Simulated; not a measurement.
# Charge state 0 of V_S in CdS (P6_3mc), part 2 of 2

Wanted: the geometry of V_S at charge 0 in CdS (P6_3mc), and the states that it brings. We take a cell of 72 host atoms with 1 S taken out.

Plane-wave PAW DFT, r2SCAN; relaxation and single points of a defect supercell.

So far: Set-up; Relaxing the atoms, r2SCAN.

**3. Single point**

Level of this step: plane-wave PAW DFT, r2SCAN; single point of a neutral defect supercell on the structure relaxed with r2SCAN; PAW set soft_1.

The relaxed structure is kept and the sampling changed to a 2×2×2 shifted mesh. This run also reports how far each state near the gap is spread.

The sampling is now a 2×2×2 shifted mesh.

The input, q0.point/input.yaml:

```yaml
crystal:
  checkpoint: "../q0.relax.run"
  host: checkpoint
basis:
  ecutwfc: 500
  xc_grid: 2
hamiltonian:
  xc: r2scan
  pseudopotentials: { kind: paw, paw: { folder: soft_1 } }
kpoints:
  mp_grid: { grid: [2, 2, 2], shift: [0.5, 0.5, 0.5] }
scf:
  occupations: { method: fermi_dirac, width: 0.01 }
  max_iter: 60
output:
  forces: true
  eigenvalues: true
  charged_corrections:
    epsilon: [6.29, 6.29, 6.38]
    static_epsilon: [9.82, 9.82, 10.49]
    defect_position: [0.555556, 0.444444, 0.438447]
  eigenstates: { localisation: true }
  populations: true
  band_densities: [{ bands: [v1, v1] }, { bands: [c1, c1] }]
  write_density: true
  write_potential: true
  volumetric_format: npy
  elf: true
checkpoint:
  read: "../q0.relax.run"
  write: "../q0.point.run"
  compress: false
  write_wavefunctions: false
  write_every: 100000
```

Run with:

```bash
> dft run input.yaml --threads 6 --pin off --max-ram 37683MiB --backend cuda --events-out ev --progress --plain --runs-dir out
```

Numbers of over 12 decimals in the logs are rounded to 6 here.

The program printed:

```text
[...]
crystal.checkpoint: the structure is that of <dir>, a `relax` run, at its step 7: its result, under r2scan at a charge of 0 e; 71 atoms read, 0 with a starting moment; crystal.structure_sha256 for this input is
[...]
GPU FFT provider: cuFFT
GPU libraries: cuBLAS 13.8.2, cuFFT 12.4.0, cuSOLVER 12.3.4
Crystal: 71 atoms, lattice volume = 1829.072 Å³
Basis set: ecut = 500 eV, 46549 PW (Γ), exchange–correlation on 192×192×200 points (8 copies of the dense FFT grid, shifted against one another)
Bands: 558, of which v1, the nominal top of the filled ones, is band 465 counted from 1 (464 counted from 0)
Symmetry: 1 space group operations
[...]
k-points: 4 of 8 (time reversal used)
[...]
GPU buffer pool allocated for 921600 grid points (all kernels)
[...]
SCF iter   7: F=-329415.419075 eV  HF=-329415.419075 eV  |F-HF|=6.05e-9  |Δ(HF+E_count)|=   5.39e-8  Δρ=6.82e-7  dr2=1.32e-8  dr2_τ=5.47e-10  ethr=1.08e-11  ⟨swp⟩=17.2  Hψ=24458  notcnv=0
SCF 1 converged in 7 iterations: F = -329415.419075 eV  dr2 = 1.32e-8
[...]
SCF converged after 7 iterations
Free energy (F): -329415.419075 eV
[...]
Internal energy: -329415.419075 eV  (E = F + TS)
E sigma→0 (E₀):  -329415.419075 eV
Fermi energy:    7.260077 eV
[...]
--- Forces (eV/Å), atoms counted from 1 ---
  atom   1  Cd    -0.01448535     0.01731082    -0.00653934
  atom   2  Cd     0.02050671    -0.01085596     0.01308414
  [... 25 atoms left out ...]
  atom  28  S     -0.00139193    -0.03444383    -0.01976678
  [... 1 atom left out ...]
  atom  30  Cd    -0.00748943    -0.01209346     0.01008505
  [... 1 atom left out ...]
  atom  32  S      0.01110415    -0.02287957    -0.01130029
  atom  33  Cd    -0.00643204     0.00226583    -0.01018718
  [... 1 atom left out ...]
  atom  35  S      0.00647896    -0.00859608     0.00382124
  [... 1 atom left out ...]
  atom  37  Cd    -0.00350991     0.00034510     0.03586617
  [... 1 atom left out ...]
  atom  39  S      0.01424655    -0.00699908    -0.02373427
  [... 19 atoms left out ...]
  atom  59  S      0.02364302     0.02317078    -0.02447711
  [... 1 atom left out ...]
  atom  61  Cd     0.00859719     0.01333328     0.01092901
  [... 1 atom left out ...]
  atom  63  S      0.02332862    -0.00309617    -0.01538443
  [... 8 atoms left out ...]
  max |Σ_I F_I| component: 6.27e-3 eV/Å
--- Band table (eV) ---
[...]
[... further k-points left out ...]
--- Löwdin populations: 71 sites ---
  site symbol       q [e]
     0     Cd     18.7073
     1     Cd     18.7050
  [... 25 atoms left out ...]
    27      S      7.1170
  [... 1 atom left out ...]
    29     Cd     18.8925
  [... 1 atom left out ...]
    31      S      7.1111
    32     Cd     18.9867
  [... 1 atom left out ...]
    34      S      7.1169
  [... 1 atom left out ...]
    36     Cd     18.8879
  [... 1 atom left out ...]
    38      S      7.1113
  [... 19 atoms left out ...]
    58      S      7.1167
  [... 1 atom left out ...]
    60     Cd     18.8861
  [... 1 atom left out ...]
    62      S      7.1112
  [... 8 atoms left out ...]
  spilling = 0.007291 (of n_electrons = 930.000000)
--- Band densities, each state counted as filled ---
  window                                       electrons  max residual (eV)  cut levels
  bands: [v1, v1]                               2.000000             4.4e-9           0
  bands: [c1, c1]                               2.000000             1.5e-4           0
```

Run time: 17 s. Hardware: 1 × NVIDIA H100 80GB HBM3 with 6 threads of AMD EPYC 7R13 (Zen 3), shared host; peak memory 4.3 GiB.

Under r2SCAN at a 2×2×2 shifted mesh the largest force component on this structure is 0.04 eV/Å.

States next to the filling edge at the first k-point, on the run's own zero (eigenstates.tsv). The participation number counts the atoms that a state is spread over, of 71; bands count from 0.

```
spin  band  energy (eV)  occupation  participation  largest share on  share
both   459        5.766        2.00           42.2               S28   0.05
both   460        5.791        2.00           42.5               S54   0.04
both   461        5.830        2.00           43.8               S35   0.05
both   462        5.932        2.00           44.6               S54   0.04
both   463        5.981        2.00           46.0               S23   0.04
both   464        6.121        2.00           17.3              Cd33   0.13
both   465        8.449        0.00           15.2              Cd61   0.17
both   466        8.730        0.00           11.8              Cd37   0.22
both   467        8.896        0.00           20.9              Cd33   0.15
both   468        9.279        0.00           37.5              Cd33   0.09
both   469        9.617        0.00           58.0              Cd10   0.04
```

Under r2SCAN at the first k-point of a 2×2×2 shifted mesh, the highest filled state is spread over 17 of 71 atoms, and the lowest empty one, 2.33 eV above it, is spread over 15 of 71 atoms.

Valence electrons by atom (Löwdin), nearest atoms first, with the excess over far atoms of the same element, which can also hold differences between inequivalent host sites (the log counts sites from 0):

```
atom  distance from the centre (Å)  electrons  excess
Cd33                          1.90     18.987   0.282
Cd30                          2.18     18.893   0.188
Cd37                          2.19     18.888   0.184
Cd61                          2.20     18.886   0.182
 S59                          3.96      7.117   0.003
 S28                          3.96      7.117   0.004
 S35                          3.96      7.117   0.004
 S32                          4.00      7.111  -0.002
```

Smooth density of the highest filled band in the ac plane at fractional y = 0.444, through the centre, with atoms of Cd and S within 0.45 Å of it.

Ten steps, logarithmic in the rise over the least value, from '0' (0.00 × 1e-2 Å⁻³) to '9' (2.64 × 1e-2 Å⁻³), each cell a mean:
```
11002454455310013454554210024554443
10013565255420013553454210124641553
10012455443210012455543100013444542
00001222211000001233321000001122221
00000122100000000122100000000111000
22210256642122100356531111112455421
44431124552244322124432343211245422
45532001111345543211123454310011013
33321000001344431000012344310000002
11100000000122211233322211100000000
11100100011001345666665543101110001
22223332243214677888888765313431333
42235676476424678999998876335763775
42235787477424678999999875336764886
31124564355313578999999864224543564
10001221122102467878788653101210122
00000122100011135679866421000111100
22210256652134421225422333311456530
44431134551356654334434565421245532
45542000001355543333334555310000013
34321000001233321111112233210000002
11100000000112100000000011110000000
00000001000011100011100001100000000
11100233332111101234432111001333321
```
Columns run along a (12.5 Å), rows up along c (13.5 Å). Atoms in or near the plane, at fractional coordinates: Cd at (0.22, 0.25), S at (0.23, 0.44), Cd at (0.23, 0.75), S at (0.23, 0.94), Cd at (0.56, 0.30), Cd at (0.56, 0.75), S at (0.56, 0.94), Cd at (0.89, 0.25), S at (0.88, 0.44), Cd at (0.89, 0.75), S at (0.89, 0.94).

Smooth density of the lowest empty band in the ac plane at fractional y = 0.444, through the centre, with atoms of Cd and S within 0.45 Å of it.

Ten steps, logarithmic in the rise over the least value, from '0' (0.01 × 1e-2 Å⁻³) to '9' (1.97 × 1e-2 Å⁻³), each cell a mean:
```
23321255553122212454553123211455541
12210355454101113564564111103555652
11210245542011111344442111101355531
22221112222222221110111222222222222
22223333234332223321233323334433343
21113324534432223225423222344355333
10001223423321012223222101233344222
00000233332111001233321011112344321
00001122221000011223322111101223221
23332211111123344433344443211111122
45544210111345666654467776532111023
56654335652357788764578998742465434
56655467885367888764579999744787765
55555576676357888765678998744775776
44444455664246777776778887633566554
44433322222235567777777765432222233
33333432123333456579956653333321234
22123324412211234567665321122235333
10001213312111112344442122211124222
00000233332112221122211122111233321
00000123322111111111111111122233221
22211222222222221111111223333222222
33332211112333332100012334433211122
33432112321233321111111234431133212
```
Columns run along a (12.5 Å), rows up along c (13.5 Å). Atoms in or near the plane, at fractional coordinates: Cd at (0.22, 0.25), S at (0.23, 0.44), Cd at (0.23, 0.75), S at (0.23, 0.94), Cd at (0.56, 0.30), Cd at (0.56, 0.75), S at (0.56, 0.94), Cd at (0.89, 0.25), S at (0.88, 0.44), Cd at (0.89, 0.75), S at (0.89, 0.94).

Electrostatic potential energy in the ac plane at fractional y = 0.444, through the centre, with atoms of Cd and S within 0.45 Å of it. With pseudopotentials it is smooth inside the atoms' cores, unlike the true potential.

Ten even steps from '0' (-29 eV) to '9' (11 eV), each cell a mean:
```
98889830027998898610038998998400169
99999710005999998400017999997100048
99999853248999999852369999999632479
99999988889999999987889999999988899
99999864457999998643358999998644579
99999621024899997410126899996310147
99999631125899998521237999996311248
99999875568999999876679999998755689
99999999999999999999999999999999999
99999999999999999999999999999999999
99999999999999999999999999999999999
98889987789988778999998877899977899
98889830016887778999998877898300169
99999710105898889999999888997100048
99999963248999999988889999999632489
99999988889999998643357999999988899
99999854357999997410026899998643468
99998520024899998521237999996310137
99998631125899999876689999997311247
99999875568999999999999999999765689
99999999999999999999999999999999999
99999999999999999999999999999999999
99999999999999999999999998999999999
98889988789988889987789988899987899
```
Columns run along a (12.5 Å; values clipped at the 3rd and 97th percentile), rows up along c (13.5 Å). Atoms in or near the plane, at fractional coordinates: Cd at (0.22, 0.25), S at (0.23, 0.44), Cd at (0.23, 0.75), S at (0.23, 0.94), Cd at (0.56, 0.30), Cd at (0.56, 0.75), S at (0.56, 0.94), Cd at (0.89, 0.25), S at (0.88, 0.44), Cd at (0.89, 0.75), S at (0.89, 0.94).

From the caveats of place-levels on the r2SCAN run of this state at a 2×2×2 shifted mesh, each cut to its opening words:

- charge 0: its displacements don't fall off away from the defect: farther atoms stand 0.037 Å off the host's places

**4. Results**

| Item | Value |
| --- | --- |
| charge | 0 |
| total moment | none, the run has no spin polarisation |
| energy gained in the first finished relaxation of this state as set up | 1.17 eV, from the randomly displaced start |
| largest displacement from the ideal sites | 0.65 Å |
| atoms nearest to the centre | Cd 1.90, Cd 2.18, Cd 2.19, Cd 2.20, S 3.96, S 3.96, S 3.96, S 4.00, S 4.00, S 4.01 Å |
| highest filled state at the first k-point | spread over 17 of 71 atoms |
| lowest empty state at the first k-point | 2.33 eV above it, spread over 15 of 71 atoms |

At charge 0 the cell relaxes by 1.17 eV from its start (a figure that depends in part on that start) in its first finished relaxation; after the last one (r2SCAN) atoms stand up to 0.65 Å from the ideal sites; at the first k-point the highest filled state is spread over 17 of 71 atoms and the lowest empty one lies 2.33 eV above it. place-levels (r2SCAN) holds charge 0 at 0 μB, and puts (+1/0) at 0.56 eV (no change of the lowest state) and (0/−1) at 1.98 eV (with band filling) above the valence top, with a gap of 1.63 eV. The energy fell by 1.166 eV from the randomly displaced start; against the sites as typed, Cd33 ends farthest off, by 0.65 Å, once the mean shift is taken out. What this leaves open: r2SCAN makes the gap too small and tends to spread out bound carriers; spin–orbit coupling, which can matter with heavy atoms, is left out.

[Logs are printed without paths, hosts, clocks, repeated set-up lines and the standing remarks that a program may print on its own settings, such as how far it seeks lower states.]

[Hosts, paths, dates, database ids (printed as entryN), source tags and the programs' standing remarks are cut or masked in the printed files.]

[A defect's name tells the site on which it was built; relaxed atoms can leave that site.]

[For some hosts the program warned that the k-mesh of the response run may be too coarse for force constants and the static dielectric constant; such warnings are not shown here.]
